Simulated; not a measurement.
# TiO2 (Pbcn): Ti_i (4-fold void), q = +3

How does the lattice of TiO2 (Pbcn) respond to Ti_i (4-fold void) at charge +3, and which states lie at the filling edge? The model is a cell of 96 host atoms with 1 Ti put in.

Calculated with an electronic-structure code; plane-wave PAW DFT, r2SCAN; relaxation and single points of a defect supercell at fixed charge in a uniform background.

### 1. Starting point

The cell holds 97 atoms: 33 Ti and 64 O. Cell: a = 9.092 Å, b = 11.028 Å, c = 9.789 Å, α = 90.0°, β = 90.0°, γ = 90.0°. It derives from TiO2 (space group Pbcn). Nearest the centre at fractional (0.312, 0.062, 0.378): Ti97 at 0.00 Å, O23 at 1.72 Å, O31 at 1.72 Å, O9 at 1.73 Å, Ti52 at 1.73 Å, O12 at 2.29 Å, O30 at 2.38 Å, O10 at 2.44 Å. The cell carries charge +3.

The host's dielectric constants go in as inputs: (8.12, 6.56, 7.66) for the electrons alone, (96.87, 32.60, 88.33) with the ions, computed on the host (DFPT, PBEsol, on the r2SCAN cell), and a cell off the functional's own equilibrium shifts the ionic part.

The cell's shortest repeat is 9.1 Å.

The total moment is held at 1 μB.

### 2. Relaxing the atoms, r2SCAN

Each atom starts 0.05 Å or so off its site in a random direction. Forces are taken at one point at (¼, ¼, ¼). The cell holds 3 electrons fewer than the neutral one, with a uniform background that keeps it neutral on the whole. The electron count is odd, so at least one spin is unpaired; this run locks the moment at 1 μB.

The input, qp3_M1.relax/input.yaml:

```yaml
crystal:
  lattice:
    - [9.09219236, 0.0, 0.0]
    - [0.0, 11.02767219, 0.0]
    - [0.0, 0.0, 9.78926936]
  atoms:
    - { symbol: Ti, position: [0.25, 0.33790918, 0.375] }
    - { symbol: Ti, position: [0.0, 0.41209082, 0.125] }
    - { symbol: Ti, position: [0.25, 0.16209082, 0.125] }
    - { symbol: Ti, position: [0.0, 0.08790918, 0.375] }
    - { symbol: O, position: [0.36443544, 0.30908056, 0.04041664] }
    - { symbol: O, position: [0.11443544, 0.44091944, 0.45958336] }
    - { symbol: O, position: [0.38556456, 0.44091944, 0.29041664] }
    - { symbol: O, position: [0.13556456, 0.30908056, 0.20958336] }
    - { symbol: O, position: [0.36443544, 0.19091944, 0.29041664] }
    - { symbol: O, position: [0.11443544, 0.05908056, 0.20958336] }
    - { symbol: O, position: [0.38556456, 0.05908056, 0.04041664] }
    - { symbol: O, position: [0.13556456, 0.19091944, 0.45958336] }
[... 2 atom lines left out ...]
    - { symbol: Ti, position: [0.25, 0.16209082, 0.625] }
[... 1 atom line left out ...]
    - { symbol: O, position: [0.36443544, 0.30908056, 0.54041664] }
[... 2 atom lines left out ...]
    - { symbol: O, position: [0.13556456, 0.30908056, 0.70958336] }
    - { symbol: O, position: [0.36443544, 0.19091944, 0.79041664] }
    - { symbol: O, position: [0.11443544, 0.05908056, 0.70958336] }
    - { symbol: O, position: [0.38556456, 0.05908056, 0.54041664] }
    - { symbol: O, position: [0.13556456, 0.19091944, 0.95958336] }
    - { symbol: Ti, position: [0.25, 0.83790918, 0.375] }
    - { symbol: Ti, position: [0.0, 0.91209082, 0.125] }
[... 2 atom lines left out ...]
    - { symbol: O, position: [0.36443544, 0.80908056, 0.04041664] }
    - { symbol: O, position: [0.11443544, 0.94091944, 0.45958336] }
    - { symbol: O, position: [0.38556456, 0.94091944, 0.29041664] }
    - { symbol: O, position: [0.13556456, 0.80908056, 0.20958336] }
    - { symbol: O, position: [0.36443544, 0.69091944, 0.29041664] }
[... 2 atom lines left out ...]
    - { symbol: O, position: [0.13556456, 0.69091944, 0.45958336] }
[... 1 atom line left out ...]
    - { symbol: Ti, position: [0.0, 0.91209082, 0.625] }
[... 2 atom lines left out ...]
    - { symbol: O, position: [0.36443544, 0.80908056, 0.54041664] }
    - { symbol: O, position: [0.11443544, 0.94091944, 0.95958336] }
    - { symbol: O, position: [0.38556456, 0.94091944, 0.79041664] }
    - { symbol: O, position: [0.13556456, 0.80908056, 0.70958336] }
[... 7 atom lines left out ...]
    - { symbol: Ti, position: [0.5, 0.08790918, 0.375] }
[... 3 atom lines left out ...]
    - { symbol: O, position: [0.63556456, 0.30908056, 0.20958336] }
    - { symbol: O, position: [0.86443544, 0.19091944, 0.29041664] }
    - { symbol: O, position: [0.61443544, 0.05908056, 0.20958336] }
[... 1 atom line left out ...]
    - { symbol: O, position: [0.63556456, 0.19091944, 0.45958336] }
[... 9 atom lines left out ...]
    - { symbol: O, position: [0.61443544, 0.05908056, 0.70958336] }
    - { symbol: O, position: [0.88556456, 0.05908056, 0.54041664] }
[... 1 atom line left out ...]
    - { symbol: Ti, position: [0.75, 0.83790918, 0.375] }
    - { symbol: Ti, position: [0.5, 0.91209082, 0.125] }
[... 3 atom lines left out ...]
    - { symbol: O, position: [0.61443544, 0.94091944, 0.45958336] }
    - { symbol: O, position: [0.88556456, 0.94091944, 0.29041664] }
    - { symbol: O, position: [0.63556456, 0.80908056, 0.20958336] }
[... 5 atom lines left out ...]
    - { symbol: Ti, position: [0.5, 0.91209082, 0.625] }
[... 10 atom lines left out ...]
    - { symbol: Ti, position: [0.312369, 0.062218, 0.378465] }
  host:
    repeats: [2, 2, 2]
    atoms:
      - { symbol: Ti, position: [0.5, 0.67581836, 0.75] }
      - { symbol: Ti, position: [0.0, 0.82418164, 0.25] }
      # ... 10 more atoms of the perfect host
total_charge: 3
basis:
  ecutwfc: 500
  xc_grid: 2
hamiltonian:
  xc: r2scan
  pseudopotentials: { kind: paw, paw: { folder: soft_1 } }
kpoints:
  mp_grid: { grid: [1, 1, 1], shift: [0.25, 0.25, 0.25] }
magnetization:
  spin_polarized: true
  initial_magnetization: 1
  spin_locking: { lock_magnetization: hard }
scf:
  occupations: { method: fixed }
  max_iter: 60
output:
  forces: true
  charged_corrections:
    epsilon: [8.12, 6.56, 7.66]
    static_epsilon: [96.87, 32.6, 88.33]
    defect_position: [0.312369, 0.062218, 0.378465]
relax:
  f_tol: 0.02
  max_steps: 80
  random_displacement: { amplitude: 0.05, seed: 9602 }
checkpoint:
  write: "../qp3_M1.relax.run"
  compress: false
  write_wavefunctions: true
  write_every: 100000
```

Launch:

```bash
$ dft run input.yaml --threads 5 --pin off --max-ram 37683MiB --backend cuda --events-out ev --progress --plain --runs-dir out
```

Numbers of over 12 decimals in the logs are rounded to 6 here.

Log:

```text
[... repeated set-up lines and file paths are left out, and long positions are rounded to six places ...]
Warning: This run holds its total moment fixed (magnetization.spin_locking.lock_magnetization: hard) and mixes its density by anderson or broyden (scf.mixing.algorithm, typed or taken by auto). [...]
Engine: dft, x86_64-unknown-linux-gnu
Pseudopotentials: kind: paw
Pseudopotential: Ti, paw, valence charge 12, recommended cutoff 500 eV (meta_gga), soft_1/Ti.paw
Pseudopotential: O, paw, valence charge 6, recommended cutoff 500 eV (meta_gga), soft_1/O.paw
Functional definition: r2SCAN
  parameter k0 = 0.174
  parameter k1 = 0.065
  parameter a1 = 4.9479
  exchange = r2scan_x(k0 = k0, k1 = k1, a1 = a1)
  correlation = r2scan_c
device memory: the entry about to start is reckoned to put 9.2 GiB on a device that reports 73.6 GiB free
GPU FFT provider: cuFFT
GPU libraries: cuBLAS 13.8.2, cuFFT 12.4.0, cuSOLVER 12.3.4
Crystal: 97 atoms, lattice volume = 981.528 Å³
Basis set: ecut = 500 eV, 24899 PW (Γ), exchange–correlation on 144×162×144 points (8 copies of the dense FFT grid, shifted against one another)
Bands: 486, of which v1, the nominal top of the filled ones, is band 389 counted from 1 (388 counted from 0)
Symmetry: 1 space group operations
k-points: 1
Non-local potential: Ti, projectors of the file, l = 0: 3, l = 1: 2, l = 2: 3, l = 3: 1
Non-local potential: O, projectors of the file, l = 0: 2, l = 1: 2, l = 2: 1
PAW form: soft (Blöchl's): semilocal exchange-correlation on the pseudo side does not see the compensation charge
PAW frozen core: Ti, regenerated for the run's functional (the file was generated under x = pbe(κ = 0.804, μ = 0.219515), c = pbe(β = 0.066725))
PAW frozen core: O, regenerated for the run's functional (the file was generated under x = pbe(κ = 0.804, μ = 0.219515), c = pbe(β = 0.066725))
PAW one-centre angular grid: Ti, 590 points (default); XC on 160 Gauss nodes
PAW one-centre angular grid: O, 302 points (default); XC on 160 Gauss nodes
Initial density: superposition of atomic densities (chi_scale 0.1, normalization cell, long waves kept (reshape's long-wave potential 0.52 eV rms))
Starting moments: Σ|m| = 1 μB on 97 of 97 sites
Initial wavefunctions: pseudopotential atomic-orbital guess
GPU buffer pool allocated for 419904 grid points (all kernels)
GPU transforms: local potential and band sums: pruned to the plane-wave sphere, on 72×81×72
Functional: x = r2scan, c = r2scan; τ floored in thin density (d = 2e-4 eV/Å³)
SCF iter   1: F=—  HF=-119225.944646 eV  |F-HF|=—  |Δ(HF+E_count)|=         —  Δρ=6.46e-2 (↑6.41e-2 ↓6.46e-2)  dr2=4.22e2  dr2_τ=3.75e0  dr2_m=5.65e-2  M=1.000 μB ∫|m|=1.043 μB  β_m=1.20  ethr=3.10e-3  ⟨swp⟩=3.0  Hψ=2630  notcnv=0  defer=188
preconditioner: auto → Resta (q_TF=auto, 2.624 Å⁻¹)  ε∞=7.4  [insulator: Δε(μ)=0.053 eV  Ē_g=10.612 eV  n_scr=286 (ndim 8)  ℏωp=26.8 eV  f_vac=0.000  ε∞_Penn≈7.4]
spin=Collinear: Resta preconditioning applied to the charge; magnetization (m = ρ↑ − ρ↓) channel mixes plain (no charge-response kernel on spin).
SCF iter   2: F=—  HF=-119208.801675 eV  |F-HF|=—  |Δ(HF+E_count)|=    1.71e1  Δρ=3.45e-2 (↑3.13e-2 ↓3.45e-2)  dr2=4.53e1  dr2_τ=1.74e0  dr2_m=1.87e-1  M=1.000 μB ∫|m|=1.286 μB  β_m=1.20  ethr=3.10e-3  ⟨swp⟩=4.0  Hψ=1772  notcnv=0  defer=190  κ⁻¹=1.0e0(r=1)
SCF iter   3: F=—  HF=-119208.105132 eV  |F-HF|=—  |Δ(HF+E_count)|=   6.97e-1  Δρ=2.18e-2 (↑2.12e-2 ↓2.18e-2)  dr2=1.71e1  dr2_τ=2.03e-1  dr2_m=9.03e-2  M=1.000 μB ∫|m|=1.212 μB  β_m=1.20  ethr=3.10e-3  ⟨swp⟩=2.0  Hψ=1759  notcnv=0  defer=188  κ⁻¹=1.3e-2(r=2)
SCF iter   4: F=—  HF=-119208.288781 eV  |F-HF|=—  |Δ(HF+E_count)|=   1.84e-1  Δρ=1.28e-2 (↑1.28e-2 ↓1.28e-2)  dr2=5.02e0  dr2_τ=7.38e-2  dr2_m=4.29e-2  M=1.000 μB ∫|m|=1.161 μB  β_m=1.20  ethr=2.20e-3  ⟨swp⟩=2.0  Hψ=1824  notcnv=0  defer=188  κ⁻¹=3.6e-3(r=3)
SCF iter   5: F=—  HF=-119208.855098 eV  |F-HF|=—  |Δ(HF+E_count)|=   5.66e-1  Δρ=7.44e-3 (↑7.27e-3 ↓7.44e-3)  dr2=1.72e0  dr2_τ=2.48e-2  dr2_m=3.05e-3  M=1.000 μB ∫|m|=1.111 μB  β_m=1.20  ethr=6.45e-4  ⟨swp⟩=2.5  Hψ=1685  notcnv=0  defer=191  κ⁻¹=1.0e-3(r=4)
SCF iter   6: F=—  HF=-119208.967418 eV  |F-HF|=—  |Δ(HF+E_count)|=   1.12e-1  Δρ=2.86e-3 (↑2.74e-3 ↓2.86e-3)  dr2=2.28e-1  dr2_τ=4.52e-3  dr2_m=2.37e-3  M=1.000 μB ∫|m|=1.131 μB  β_m=1.20  ethr=2.21e-4  ⟨swp⟩=2.5  Hψ=1697  notcnv=0  defer=190  κ⁻¹=2.2e-4(r=5)
SCF iter   7: F=—  HF=-119208.987201 eV  |F-HF|=—  |Δ(HF+E_count)|=   1.98e-2  Δρ=1.56e-3 (↑1.56e-3 ↓1.56e-3)  dr2=6.84e-2  dr2_τ=1.40e-3  dr2_m=1.48e-4  M=1.000 μB ∫|m|=1.121 μB  β_m=1.20  ethr=2.93e-5  ⟨swp⟩=3.0  Hψ=1572  notcnv=0  defer=191  κ⁻¹=4.1e-5(r=6)
SCF iter   8: F=—  HF=-119208.996743 eV  |F-HF|=—  |Δ(HF+E_count)|=   9.54e-3  Δρ=7.18e-4 (↑7.05e-4 ↓7.18e-4)  dr2=1.64e-2  dr2_τ=3.16e-4  dr2_m=1.84e-4  M=1.000 μB ∫|m|=1.114 μB  β_m=1.20  ethr=8.81e-6  ⟨swp⟩=2.5  Hψ=1661  notcnv=0  defer=191  κ⁻¹=8.8e-6(r=7)
SCF iter   9: F=—  HF=-119209.004398 eV  |F-HF|=—  |Δ(HF+E_count)|=   7.66e-3  Δρ=4.38e-4 (↑4.29e-4 ↓4.38e-4)  dr2=5.40e-3  dr2_τ=1.04e-4  dr2_m=2.25e-5  M=1.000 μB ∫|m|=1.115 μB  β_m=1.20  ethr=2.12e-6  ⟨swp⟩=2.5  Hψ=1568  notcnv=0  defer=191  κ⁻¹=2.4e-6(r=8)
SCF iter  10: F=—  HF=-119209.004560 eV  |F-HF|=—  |Δ(HF+E_count)|=   1.62e-4  Δρ=1.96e-4 (↑1.96e-4 ↓1.95e-4)  dr2=9.09e-4  dr2_τ=2.01e-5  dr2_m=4.30e-6  M=1.000 μB ∫|m|=1.116 μB  β_m=1.20  ethr=6.96e-7  ⟨swp⟩=2.0  Hψ=1628  notcnv=0  defer=191  κ⁻¹=1.8e-5(r=8)
SCF iter  11: F=—  HF=-119209.004718 eV  |F-HF|=—  |Δ(HF+E_count)|=   1.58e-4  Δρ=9.85e-5 (↑9.82e-5 ↓9.85e-5)  dr2=2.23e-4  dr2_τ=5.28e-6  dr2_m=4.67e-7  M=1.000 μB ∫|m|=1.115 μB  β_m=1.20  ethr=1.17e-7  ⟨swp⟩=2.5  Hψ=1733  notcnv=0  defer=191  κ⁻¹=9.2e-6(r=8)
SCF iter  12: F=—  HF=-119209.004786 eV  |F-HF|=—  |Δ(HF+E_count)|=   6.80e-5  Δρ=4.01e-5 (↑4.01e-5 ↓3.99e-5)  dr2=3.80e-5  dr2_τ=9.96e-7  dr2_m=3.83e-7  M=1.000 μB ∫|m|=1.115 μB  β_m=1.20  ethr=2.87e-8  ⟨swp⟩=2.5  Hψ=1526  notcnv=0  defer=191  κ⁻¹=9.0e-6(r=8)
SCF iter  13: F=-119209.004805 eV  HF=-119209.004802 eV  |F-HF|=3.21e-6  |Δ(HF+E_count)|=   1.60e-5  Δρ=2.06e-5 (↑2.06e-5 ↓2.05e-5)  dr2=9.04e-6  dr2_τ=2.33e-7  dr2_m=4.22e-8  M=1.000 μB ∫|m|=1.115 μB  ethr=1.29e-9  ⟨swp⟩=4.0  Hψ=2534  notcnv=0
SCF 1 converged in 13 iterations: F = -119209.004805 eV  dr2 = 9.04e-6
  greatest PAW one-centre occupation: 1.005 electrons in one spin orbital (limit 2), on the Ti atom at site 96 (counted from 0), in its partial waves of l = 1
[...]
SCF iter   3: F=—  HF=-119222.601626 eV  |F-HF|=—  |Δ(HF+E_count)|=   1.81e-5  Δρ=4.28e-5 (↑4.18e-5 ↓4.28e-5)  dr2=5.73e-5  dr2_τ=8.91e-7  dr2_m=6.10e-8  M=1.000 μB ∫|m|=1.139 μB  β_m=1.20  ethr=2.47e-8  ⟨swp⟩=3.0  Hψ=1517  notcnv=0  defer=174  κ⁻¹=4.6e-2(r=2)
SCF iter   4: F=—  HF=-119222.608617 eV  |F-HF|=—  |Δ(HF+E_count)|=   6.99e-3  Δρ=1.97e-5 (↑1.94e-5 ↓1.97e-5)  dr2=1.13e-5  dr2_τ=1.87e-7  dr2_m=2.98e-8  M=1.000 μB ∫|m|=1.139 μB  β_m=1.20  ethr=7.38e-9  ⟨swp⟩=2.5  Hψ=1515  notcnv=0  defer=174  κ⁻¹=2.9e-3(r=3)
SCF iter   5: F=—  HF=-119222.608617 eV  |F-HF|=—  |Δ(HF+E_count)|=   1.63e-7  Δρ=7.67e-6 (↑7.51e-6 ↓7.67e-6)  dr2=1.70e-6  dr2_τ=3.75e-8  dr2_m=3.39e-8  M=1.000 μB ∫|m|=1.139 μB  β_m=1.20  ethr=1.46e-9  ⟨swp⟩=2.0  Hψ=1513  notcnv=0  defer=174  κ⁻¹=6.4e-4(r=4)
SCF iter   6: F=—  HF=-119222.608617 eV  |F-HF|=—  |Δ(HF+E_count)|=   2.44e-7  Δρ=4.38e-6 (↑4.35e-6 ↓4.38e-6)  dr2=4.69e-7  dr2_τ=9.99e-9  dr2_m=1.92e-9  M=1.000 μB ∫|m|=1.139 μB  β_m=1.20  ethr=2.19e-10  ⟨swp⟩=3.0  Hψ=1519  notcnv=0  defer=174  κ⁻¹=1.4e-4(r=5)
SCF iter   7: F=—  HF=-119222.608617 eV  |F-HF|=—  |Δ(HF+E_count)|=   1.04e-7  Δρ=2.66e-6 (↑2.66e-6 ↓2.61e-6)  dr2=1.39e-7  dr2_τ=3.73e-9  dr2_m=8.60e-10  M=1.000 μB ∫|m|=1.139 μB  β_m=1.20  ethr=6.04e-11  ⟨swp⟩=2.0  Hψ=1323  notcnv=0  defer=174  κ⁻¹=5.3e-5(r=6)
SCF iter   8: F=-119222.608618 eV  HF=-119222.608617 eV  |F-HF|=9.04e-9  |Δ(HF+E_count)|=   5.03e-8  Δρ=1.22e-6 (↑1.22e-6 ↓1.19e-6)  dr2=3.23e-8  dr2_τ=7.96e-10  dr2_m=2.76e-10  M=1.000 μB ∫|m|=1.139 μB  ethr=1.29e-11  ⟨swp⟩=4.0  Hψ=2144  notcnv=0
SCF 8 converged in 8 iterations: F = -119222.608618 eV  dr2 = 3.23e-8
relax step   8: F+E_penalty+E_count = -119222.60861750 eV  Δ(F+E_penalty+E_count) = -2.806e-4 eV  max|allowed force component| = 1.389e-2 eV/Å  Δτ_max = 0.0029 Å  (8 SCF iters, accepted)
NSCF: frozen V_eff on 1 k-points
the band table was solved once a step of the walk had ended and its energy, with any forces and stress, was formed, with the checks that follow a solve (4609 applications of the Hamiltonian). They found nothing against the state; [...]
iter 1 solved again at ethr=4.21e-12 eV; its pass at ethr=3.10e-3 eV (dr2=3.27e-8 eV) is discarded
SCF iter   1: F=—  HF=-119222.608617 eV  |F-HF|=—  |Δ(HF+E_count)|=         —  Δρ=1.22e-6 (↑1.22e-6 ↓1.19e-6)  dr2=3.25e-8  dr2_τ=7.98e-10  dr2_m=2.75e-10  M=1.000 μB ∫|m|=1.139 μB  β_m=1.20  ethr=4.21e-12  ⟨swp⟩=2.0  Hψ=3471  notcnv=0
SCF iter   2: F=-119222.608617 eV  HF=-119222.608617 eV  |F-HF|=7.77e-9  |Δ(HF+E_count)|=   5.85e-9  Δρ=8.90e-7 (↑8.90e-7 ↓8.82e-7)  dr2=1.84e-8  dr2_τ=4.34e-10  dr2_m=9.25e-12  M=1.000 μB ∫|m|=1.139 μB  ethr=4.18e-12  ⟨swp⟩=2.0  Hψ=1746  notcnv=0
SCF 9 converged in 2 iterations: F = -119222.608617 eV  dr2 = 1.84e-8
NSCF: frozen V_eff on 1 k-points
the band table was solved once a step of the walk had ended and its energy, with any forces and stress, was formed, with the checks that follow a solve (3480 applications of the Hamiltonian). They found nothing against the state; [...]
SCF converged after 2 iterations
Stability not checked: this state was not tested for a lower state beside it, because the mixer in use, unlike msr1, does not test its closes by its own steps (another_mixer; see scf.mixing.algorithm and scf.lower_state_search)
Magnetization: 1.0000 μB (389.0000 up, 388.0000 down)
Absolute magnetization: 1.1420 μB (∫|ρ↑−ρ↓|, with the PAW one-centre terms)
Spin contamination: 0.0032 ħ² per cell (⟨S²⟩ above its minimum at these occupations)
Per-site moments (μB) at R_I (Å): [(0.00699381, 0.759849), (0.00204269, 0.768975), (0.024344, 0.768685), [... 94 left out ...]
Free energy (F): -119222.608617 eV
Harris-Foulkes:  -119222.608617 eV  (|F-HF|=7.77e-9)
Internal energy: -119222.608617 eV  (E = F + TS)
E sigma→0 (E₀):  -119222.608617 eV
Fermi energy:    11.269296 (↑ 11.269296, ↓ 8.712641) eV
--- Per-component energies (eV) ---
  E_band       = -6879.843394
  E_kinetic    = 20050.863716
  E_local      = -50079.047287  (includes V_loc(G=0)·N_el)
  E_nonlocal   = 5139.392826
  E_hartree    = 18887.924307
  E_xc         = -8281.584654
  E_vxc        = -11898.184867  (∫ρ·V_xc dr)
  E_paw        = -45113.550178  (= ΣΔE_a)
  E_vpaw       = -8629.141445  (= ΣTr[D̂ρ^β])
  E_aug_tail   = 0.016601  (compensation charges beyond the density's cutoff)
  E_vtau       = 760.408790  (kinetic-family band-sum trace: ∫τ·v_τ [+ j·A + Jᵃ·Aᵃ] dr)
  E_ewald      = -59816.215654
  E_core_change = -10.408292  (= ΣΔE_core)
  E_smearing   = -0.000000  (= −TS)
  E_closure    = -0.000000  (closes the sum)
  E_deformation_potential = 58.626618  (in the stress; not in F)
  Σ components = -119222.608617   (vs F -119222.608617, Δ=0.00e0)
--- Forces (eV/Å), atoms counted from 1 ---
  atom   1  Ti    -0.00188490     0.00580829    -0.00345007
  atom   2  Ti     0.00037067     0.00340682     0.00235023
  [... 6 atoms left out ...]
  atom   9  O      0.00197757    -0.00166512     0.00074124
  atom  10  O      0.00865762     0.00236024     0.00422541
  [... 1 atom left out ...]
  atom  12  O      0.00125772    -0.00341822    -0.00033531
  [... 2 atoms left out ...]
  atom  15  Ti    -0.00251055     0.00482399     0.00590349
  [... 7 atoms left out ...]
  atom  23  O     -0.00001614    -0.00106051    -0.00306122
  [... 1 atom left out ...]
  atom  25  Ti    -0.00179270     0.01018493     0.00232036
  [... 4 atoms left out ...]
  atom  30  O     -0.00654162     0.00517715    -0.00156544
  atom  31  O      0.00425093     0.00379140    -0.00087894
  [... 20 atoms left out ...]
  atom  52  Ti     0.00617617     0.00120740    -0.00129553
  [... 44 atoms left out ...]
  atom  97  Ti    -0.00749337    -0.01387294     0.00131053
  max |Σ_I F_I| component: 3.64e-3 eV/Å
--- Charged-cell corrections in eV (Makov–Payne, q = +3.000 e, ε = [96.870, 32.600, 88.330]) ---
  F (periodic)     = -119222.608617  (uncorrected; the corrections below are reported, never added to it)
  E_corr1          = +0.228782  (monopole, q²α_M/2ε̄L, of the cell on which ε is isotropic)
  F Makov-Payne    = -119222.379835  (F + E_corr1; no measured alignment; for a localised charge, not one spread in a band: unchecked)
  no potential alignment in this run, which stands beside a crystal: run the host's input off dft write-host-input, and read the two finished runs by dft place-levels (neither reads a slab, a wire or a sheet, whose cell leaves a vacuum)
--- Band table (eV) ---
  k-point 0 ↑: bands = ["-49.7988", "-49.7396", "-49.7383", "-49.7337", [... 478 left out ...] "13.7977", "13.8719", "13.9294", "13.9925"]
  k-point 0 ↓: bands = ["-49.7834", "-49.7340", "-49.7331", "-49.7241", [... 478 left out ...] "13.8593", "13.9030", "13.9990", "14.0259"]
--- Relaxed structure (8 steps of the walk, 8 accepted, 0 SCFs on fresh bases) ---
  F+E_penalty+E_count = -119222.60861750 eV   max|allowed force component| = 1.389e-2 eV/Å
  atoms:
    - { symbol: Ti, position: [0.250678, 0.340894, 0.374620] }
    - { symbol: Ti, position: [0.003099, 0.412695, 0.124875] }
    [... 6 atoms left out ...]
    - { symbol: O, position: [0.366034, 0.183348, 0.290906] }
    - { symbol: O, position: [0.120841, 0.062371, 0.214497] }
    [... 1 atom left out ...]
    - { symbol: O, position: [0.135161, 0.183340, 0.458403] }
    [... 2 atoms left out ...]
    - { symbol: Ti, position: [0.249643, 0.171556, 0.639381] }
    [... 7 atoms left out ...]
    - { symbol: O, position: [0.380492, 0.062374, 0.534668] }
    [... 1 atom left out ...]
    - { symbol: Ti, position: [0.250728, 0.803868, 0.374502] }
    [... 4 atoms left out ...]
    - { symbol: O, position: [0.118428, 0.937164, 0.455719] }
    - { symbol: O, position: [0.382965, 0.937326, 0.293431] }
    [... 20 atoms left out ...]
    - { symbol: Ti, position: [0.535192, 0.084740, 0.371632] }
    [... 44 atoms left out ...]
    - { symbol: Ti, position: [0.250561, 0.054382, 0.374682] }
```

Run time: 22 s. Hardware: 1 × NVIDIA H100 80GB HBM3 with 5 threads of AMD EPYC 7R13 (Zen 3), shared host; peak memory 3 GiB; 44 s of CPU time.

The steps of the relaxation:

| step | energy less that of the first step (eV) | largest force component (eV/Å) |
| --- | --- | --- |
| 1 | 0.0000 | 25.6567 |
| 2 | -10.5789 | 9.7611 |
| 3 | -13.0834 | 2.3088 |
| 4 | -13.5303 | 0.4483 |
| 5 | -13.5949 | 0.1940 |
| 6 | -13.6024 | 0.0613 |
| 7 | -13.6035 | 0.0392 |
| 8 | -13.6038 | 0.0139 |

The atoms that moved most (Å, from the sites as typed, ahead of the random displacement, the mean shift of all atoms taken out):

| atom | dx | dy | dz | length |
| --- | --- | --- | --- | --- |
| Ti97 | -0.562 | -0.082 | -0.033 | 0.569 |
| Ti25 | 0.006 | -0.371 | -0.001 | 0.371 |
| Ti52 | 0.320 | -0.031 | -0.029 | 0.322 |
| Ti4 | -0.308 | -0.030 | 0.029 | 0.311 |
| Ti15 | -0.004 | 0.108 | 0.145 | 0.181 |
| Ti3 | 0.014 | 0.108 | -0.143 | 0.180 |
| Ti51 | 0.031 | 0.058 | -0.099 | 0.119 |
| Ti63 | -0.021 | 0.056 | 0.100 | 0.117 |

The largest force component ends at 0.0139 eV/Å, within the tolerance of 0.02 eV/Å. The energy fell by 13.60 eV, counted from the randomly displaced start.

Neighbours of Ti97 at the end:

| atom | distance (Å) |
| --- | --- |
| O30 | 1.935 |
| O31 | 1.936 |
| O12 | 1.948 |
| O9 | 1.949 |
| O23 | 1.964 |
| O10 | 1.964 |
| Ti4 | 2.608 |
| Ti52 | 2.610 |

(Continued in part 2 of 2.)

[Logs are printed without paths, hosts, clocks, repeated set-up lines and the standing remarks that a program may print on its own settings, such as how far it seeks lower states.]

[Hosts, paths, dates, database ids (printed as entryN), source tags and the programs' standing remarks are cut or masked in the printed files.]

[A defect's name tells the site on which it was built; relaxed atoms can leave that site.]

[For some hosts the program warned that the k-mesh of the response run may be too coarse for force constants and the static dielectric constant; such warnings are not shown here.]
